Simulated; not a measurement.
# Charge state −1 of V_N in AlN (F-43m), part 2 of 2

One charge state (−1) of a vacancy in AlN (F-43m), run in a cell of 54 host atoms with 1 N taken out.

Plane-wave PAW DFT, r2SCAN; relaxation and single points of a defect supercell at fixed charge in a uniform background.

So far: Starting point; Relaxing the atoms, r2SCAN.

## Step 3: Single point

Level of this step: plane-wave PAW DFT, r2SCAN; single point of a charged defect supercell on the structure relaxed with r2SCAN; PAW set soft_1.

The relaxed structure is kept and the sampling changed to a 2×2×2 shifted mesh. This run also reports how far each state near the gap is spread.

The sampling is now a 2×2×2 shifted mesh.

Contents of qm1.point/input.yaml:

```yaml
crystal:
  checkpoint: "../qm1.relax.run"
  host: checkpoint
total_charge: -1
basis:
  ecutwfc: 500
  xc_grid: 2
hamiltonian:
  xc: r2scan
  pseudopotentials: { kind: paw, paw: { folder: soft_1 } }
kpoints:
  mp_grid: { grid: [2, 2, 2], shift: [0.5, 0.5, 0.5] }
scf:
  occupations: { method: fermi_dirac, width: 0.01 }
  max_iter: 60
output:
  forces: true
  eigenvalues: true
  charged_corrections:
    epsilon: 4.64
    static_epsilon: 8.51
    defect_position: [0.416667, 0.416667, 0.416667]
  eigenstates: { localisation: true }
  populations: true
  band_densities: [{ bands: [v1, v1] }, { bands: [c1, c1] }]
  write_density: true
  write_potential: true
  volumetric_format: npy
checkpoint:
  read: "../qm1.relax.run"
  write: "../qm1.point.run"
  compress: false
  write_wavefunctions: false
  write_every: 100000
```

Launch:

```
$ dft run input.yaml --threads 4 --pin off --max-ram 7536MiB --backend cpu --events-out ev --progress --plain --runs-dir out
```

Numbers of over 12 decimals in the logs are rounded to 6 here.

Output:

```text
[...]
crystal.checkpoint: the structure is that of <dir>, a `relax` run, at its step 8: its result, under r2scan at a charge of -1 e; 53 atoms read, 0 with a starting moment; crystal.structure_sha256 for this input is
[...]
Crystal: 53 atoms, lattice volume = 615.317 Å³
Basis set: ecut = 500 eV, 15593 PW (Γ), exchange–correlation on 144×144×144 points (8 copies of the dense FFT grid, shifted against one another)
Bands: 159, of which v1, the nominal top of the filled ones, is band 106 counted from 1 (105 counted from 0)
Symmetry: 1 space group operations
[...]
k-points: 4 of 8 (time reversal used)
[...]
Stability of the state it starts from, as read at its close in the unpolarized treatment: not read negative (Ritz values of 1 − χ₀K, real part plus size of imaginary part, from 1.0 to 1.6, by its mixing steps under no symmetry)
[...]
SCF iter   8: F=-24664.468784 eV  HF=-24664.468784 eV  |F-HF|=5.41e-9  |Δ(HF+E_count)|=   1.19e-8  Δρ=1.48e-6  dr2=1.37e-8  dr2_τ=1.32e-9  ethr=4.72e-11  ⟨swp⟩=7.8  Hψ=3064  notcnv=0
SCF 1 converged in 8 iterations: F = -24664.468784 eV  dr2 = 1.37e-8
[...]
SCF converged after 8 iterations
Free energy (F): -24664.468784 eV
[...]
Internal energy: -24664.468784 eV  (E = F + TS)
E sigma→0 (E₀):  -24664.468784 eV
Fermi energy:    9.425367 eV
[...]
--- Forces (eV/Å), atoms counted from 1 ---
  atom   1  Al     0.04970171     0.04959352     0.03895053
  atom   2  N     -0.00116433    -0.00138872    -0.03636810
  [... 9 atoms left out ...]
  atom  12  N     -0.13083577     0.03439326    -0.21313594
  [... 3 atoms left out ...]
  atom  16  N     -0.03582121    -0.03864673     0.03994415
  [... 7 atoms left out ...]
  atom  24  N      0.03407518    -0.12512331    -0.21397583
  [... 1 atom left out ...]
  atom  26  N      0.02070909     0.01627459    -0.07301392
  atom  27  Al     0.11021872     0.10417974     0.13681564
  atom  28  Al    -0.02138828    -0.01996890    -0.07305191
  atom  29  N     -0.00863601    -0.01202732     0.03253892
  [... 2 atoms left out ...]
  atom  32  Al    -0.14820215    -0.09973144    -0.08470754
  [... 6 atoms left out ...]
  atom  39  N     -0.04657208    -0.02848890     0.03588185
  [... 4 atoms left out ...]
  atom  44  Al    -0.09253345    -0.15433093    -0.08362363
  [... 9 atoms left out ...]
  max |Σ_I F_I| component: 3.60e-2 eV/Å
--- Charged-cell corrections in eV (Makov–Payne, q = -1.000 e, ε = 4.640 of the electrons, 8.510 with the ions) ---
[...]
E_corr1          = +0.526919  (monopole, q²α_M/2εL)
  F Makov-Payne    = n/a  (the rows are of the electrons' constant alone; dft place-levels tells what screens the charge)
[...]
--- Band table (eV) ---
[...]
[... further k-points left out ...]
--- Löwdin populations: 53 sites ---
  site symbol       q [e]
     0     Al      1.9324
     1      N      6.0230
  [... 9 atoms left out ...]
    11      N      6.0272
  [... 3 atoms left out ...]
    15      N      5.9884
  [... 7 atoms left out ...]
    23      N      6.0271
  [... 1 atom left out ...]
    25      N      5.9918
    26     Al      2.2624
    27     Al      2.2732
    28      N      5.9908
  [... 2 atoms left out ...]
    31     Al      2.2790
  [... 6 atoms left out ...]
    38      N      5.9884
  [... 4 atoms left out ...]
    43     Al      2.2780
  [... 9 atoms left out ...]
  spilling = 0.008222 (of n_electrons = 212.000000)
--- Band densities, each state counted as filled ---
  window                                       electrons  max residual (eV)  cut levels
  bands: [v1, v1]                               2.000000             1.3e-9           0
  bands: [c1, c1]                               2.000000             3.9e-4           0
```

Run time: 55 s. Hardware: 4 threads of Arm Neoverse V1, shared host; peak memory 2.6 GiB; 3.5 min of CPU time.

In the SCF lines HF is the Harris–Foulkes energy and dr2 the Hartree energy of the density residual, in eV; the loop may stop once dr2 is under the threshold and the program's other checks hold. Hψ counts applications of the Hamiltonian.

Under r2SCAN at a 2×2×2 shifted mesh the largest force component on this structure is 0.21 eV/Å, so it isn't at rest in these settings.

States next to the filling edge at the first k-point, on the run's own zero (eigenstates.tsv). The participation number counts the atoms that a state is spread over, of 53; bands count from 0.

| spin | band | energy (eV) | occupation | participation | largest share on | share |
| --- | --- | --- | --- | --- | --- | --- |
| both | 100 | 5.408 | 2.00 | 23.9 | N39 | 0.08 |
| both | 101 | 5.446 | 2.00 | 22.2 | N26 | 0.10 |
| both | 102 | 5.571 | 2.00 | 28.6 | N47 | 0.06 |
| both | 103 | 5.596 | 2.00 | 26.8 | N53 | 0.08 |
| both | 104 | 5.995 | 2.00 | 12.7 | Al28 | 0.13 |
| both | 105 | 9.144 | 2.00 | 13.4 | Al27 | 0.14 |
| both | 106 | 10.232 | 0.00 | 28.4 | Al28 | 0.10 |
| both | 107 | 10.306 | 0.00 | 42.7 | Al27 | 0.06 |
| both | 108 | 10.453 | 0.00 | 36.7 | Al28 | 0.08 |
| both | 109 | 10.620 | 0.00 | 30.9 | Al44 | 0.08 |
| both | 110 | 10.795 | 0.00 | 30.1 | Al32 | 0.09 |

Under r2SCAN at the first k-point of a 2×2×2 shifted mesh, the highest filled state is spread over 13 of 53 atoms, and the lowest empty one, 1.09 eV above it, is spread over 28 of 53 atoms.

Löwdin populations of the atoms near the centre, and their excess over far atoms of the same element, which can also hold differences between inequivalent host sites (the log counts sites from 0):

| atom | distance from the centre (Å) | electrons | excess |
| --- | --- | --- | --- |
| Al28 | 1.89 | 2.273 | 0.335 |
| Al32 | 1.93 | 2.279 | 0.340 |
| Al44 | 1.93 | 2.278 | 0.339 |
| Al27 | 1.97 | 2.262 | 0.324 |
| N29 | 3.12 | 5.991 | -0.031 |
| N16 | 3.13 | 5.988 | -0.034 |
| N39 | 3.13 | 5.988 | -0.034 |
| N26 | 3.15 | 5.992 | -0.030 |

Smooth density of the highest filled band in the ac plane at fractional y = 0.417, through the centre, with atoms of N and Al within 0.45 Å of it.

Ten steps, logarithmic in the rise over the least value, from '0' (0.00 Å⁻³) to '9' (0.10 Å⁻³), each cell a mean:
```
210000000000000000013455433
431000000000000000012344444
542000000000000000001123345
653100000000000000010011234
575100000111000000022000012
257742000122100000012200000
269974110123200000123210001
236763211101210000011100001
101112333210000000000000000
100245665421000000011100001
210357787641121001012221000
243147888752243212313432210
468626888752356533665654333
779954788752467762699875445
676873478752478985389665445
554454246652368987346633334
443122223442257887522320122
222000111232136776531010001
000000000110013554310000000
000000000010001221454200000
012100000123100003798520000
122200000023310002699620000
012100000011110000235641000
001100000011000000014764321
```
Columns run along a (9.5 Å), rows up along c (9.5 Å). Atoms in or near the plane, at fractional coordinates: N at (0.08, 0.08), N at (0.08, 0.41), N at (0.08, 0.75), N at (0.41, 0.09), N at (0.42, 0.74), N at (0.76, 0.08), Al at (0.66, 0.32), N at (0.76, 0.42), N at (0.75, 0.75).

Smooth density of the lowest empty band in the ac plane at fractional y = 0.417, through the centre, with atoms of N and Al within 0.45 Å of it.

Ten steps, logarithmic in the rise over the least value, from '0' (0.000 Å⁻³) to '9' (0.053 Å⁻³), each cell a mean:
```
321111345554321233211233233
332112345555433233221222123
332111223455543322211121112
432111111244443310221011113
664311102455333320354201124
677752112687422221356520123
367863221489841222145532222
224653344347752233212322233
211111356653221233310001233
222333467886532233221111233
212344467888754332111112222
332234456788765431022112222
466413444566766531244311222
357732455444555541266531222
245642456655455542157653333
322332457776655543324443344
431001356777666654432112344
332111234566666654433112334
211111112234555542222111222
111011101453234320342001111
344311101588512212676301111
356531111468741112688631110
145641233357642122355763221
113421244444431222112554333
```
Columns run along a (9.5 Å), rows up along c (9.5 Å). Atoms in or near the plane, at fractional coordinates: N at (0.08, 0.08), N at (0.08, 0.41), N at (0.08, 0.75), N at (0.41, 0.09), N at (0.42, 0.74), N at (0.76, 0.08), Al at (0.66, 0.32), N at (0.76, 0.42), N at (0.75, 0.75).

Valence density in the ac plane at fractional y = 0.417, through the centre, with atoms of N and Al within 0.45 Å of it. It is the smooth field of the valence electrons, not physical close to the nuclei.

Ten even steps from '_' (0.1 e/Å³) to '@' (3.4 e/Å³), each cell a mean:
```
______....______________....____________........______
______________________________________________________
..__________________________________..________________
::--..__________..::::..__________..::::..__________..
==%%##--________..==**++::________..==##**--________..
==@@@@##::______..==@@@@##::______..==@@@@##::______..
::++@@%%==..______::**@@@@==..______::++@@@@==..______
__..--==--..________::==++--..________..--==--..______
______....____________......______________....________
______________________________________________________
..__________________________________..________________
::::..______________________________::::::__________..
==##**::__________________________..--####==..______..
++@@@@##::__________________________--%%@@@@--..____..
::**@@%%==..________________________..==%%@@**::______
__::====--..__________________________..--==--::______
____......________________________________....________
______________________________________________________
__________________..__________________________________
::::..__________..::::..____________..::..__________..
==##**--________..==##**--________..--**++::________..
--@@@@%%::______..==@@@@%%::________--%%@@##::______..
::++@@@@++..______..++%%%%==..______::**@@@@++..______
__..--==--..________..------..________::==++==::______
```
Columns run along a (9.5 Å), rows up along c (9.5 Å). Atoms in or near the plane, at fractional coordinates: N at (0.08, 0.08), N at (0.08, 0.41), N at (0.08, 0.75), N at (0.41, 0.09), N at (0.42, 0.74), N at (0.76, 0.08), Al at (0.66, 0.32), N at (0.76, 0.42), N at (0.75, 0.75).

From the caveats of place-levels on the r2SCAN run of this state at a 2×2×2 shifted mesh, each cut to its opening words:

- charge −1: its alignment with the host at atomic sites is doubtful: the mean over the far sites moves by +0.0621 eV from their farther parts to their nearer, more than [...]
- charge −1: the host's ions (past the first shell or, of a walk that freed a part, those that it held) aren't shown at rest: they stand up to 0.085 Å off their sites, 1.04 [...]

## Step 4: Results

```
charge                                                                 : −1
total moment                                                           : none, the run has no spin polarisation
energy gained in the first finished relaxation of this state as set up : 1.56 eV, from the randomly displaced start
largest displacement from the ideal sites                              : 0.21 Å
atoms nearest to the centre                                            : Al 1.89, Al 1.93, Al 1.93, Al 1.97, N 3.12, N 3.13, N 3.13, N 3.15 Å
highest filled state at the first k-point                              : spread over 13 of 53 atoms
lowest empty state at the first k-point                                : 1.09 eV above it, spread over 28 of 53 atoms
```

At charge −1 the cell relaxes by 1.56 eV from its start (a figure that depends in part on that start) in its first finished relaxation; after the last one (r2SCAN) atoms stand up to 0.21 Å from the ideal sites; at the first k-point the highest filled state is spread over 13 of 53 atoms and the lowest empty one lies 1.09 eV above it. place-levels (r2SCAN) holds charge −1 at 0 μB, and puts (0/−1) at 4.13 eV above the valence top, with a gap of 3.84 eV. The energy fell by 1.560 eV from the randomly displaced start; against the sites as typed, Al32 ends farthest off, by 0.21 Å, once the mean shift is taken out. Against a neutral run at the same places, place-levels reads the difference in charge as narrow (1.34 Å where it is widest against the cell, wide from 1.35 Å); the carrier so read can be that of either run. Limits: r2SCAN makes the gap too small and tends to spread out bound carriers; force components of up to 0.21 eV/Å remain in a run at the final settings.

[Logs are printed without paths, hosts, clocks, repeated set-up lines and the standing remarks that a program may print on its own settings, such as how far it seeks lower states.]

[Hosts, paths, dates, database ids (printed as entryN), source tags and the programs' standing remarks are cut or masked in the printed files.]

[A defect's name tells the site on which it was built; relaxed atoms can leave that site.]

[For some hosts the program warned that the k-mesh of the response run may be too coarse for force constants and the static dielectric constant; such warnings are not shown here.]
